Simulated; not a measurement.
Computed results, one entry a study.

```json
{"subject": "Tc of HfTe2 (P-3m1) from its phonons", "lattice_ang": [[3.8799, 0.0, -0.0], [-1.9399, 3.3601, 0.0], [-0.0, 0.0, 6.5873]], "atoms": [["Hf", 0.0, 1.0, 0.0], ["Te", 0.3333, 0.6667, 0.2701], ["Te", 0.6667, 0.3333, 0.7299]], "method": "DFT PBEsol, scalar-relativistic, plane waves, PAW; PAW set soft_1", "program": "unnamed code", "settings_of_one_run": "cutoff 420 eV, 6×6×3 k-mesh, Methfessel-Paxton occupations, smearing width 0.2 eV, 12×12×8 scattering mesh, 3×3×1 q-mesh, PAW set soft 1", "cost": "10 runs, 17 min in all on 4 threads of Arm Neoverse V2, shared host (the runs of this entry)", "notes": "The program’s warnings: eigensolver not converged. The q mesh has one point along an axis, so branches along it are rough. The crystal may be a metal at this level alone. The resistivity is not converged: the component that moves most changes by 82 % between the two finest meshes at 300 K. No spin–orbit coupling, which matters for Hf. By the run’s own test λ is not converged in the fine mesh: it moves by 19 % between the two finest. The run’s transport test calls it not converged in the mesh; ρ(300 K) moves by 82 % in the component that moves most. These meshes are coarse. μ* is a typed number, phonons are harmonic, and spin fluctuations are left out; at μ* = 0.13 McMillan’s formula turns 1 % in λ into about 14 % in Tc.", "results": {"meshes": "q 3×3×1, k 6×6×3, scattering 12×12×8", "coupling_constant_lambda": "0.313", "log_mean_phonon_energy_omega_log": "11.9 meV", "allen_dynes_tc_at_mu_star_0p1": "0.1 K", "allen_dynes_tc_at_mu_star_0p13": "0.0201 K", "anisotropic_eliashberg_tc_at_mu_star_0p1": "0.174 K"}}
```

[Logs are printed without paths, hosts, clocks, repeated set-up lines and the standing remarks that a program may print on its own settings, such as how far it seeks lower states.]

[Hosts, paths, dates, database ids (printed as entryN), source tags and the programs' standing remarks are cut or masked in the printed files.]
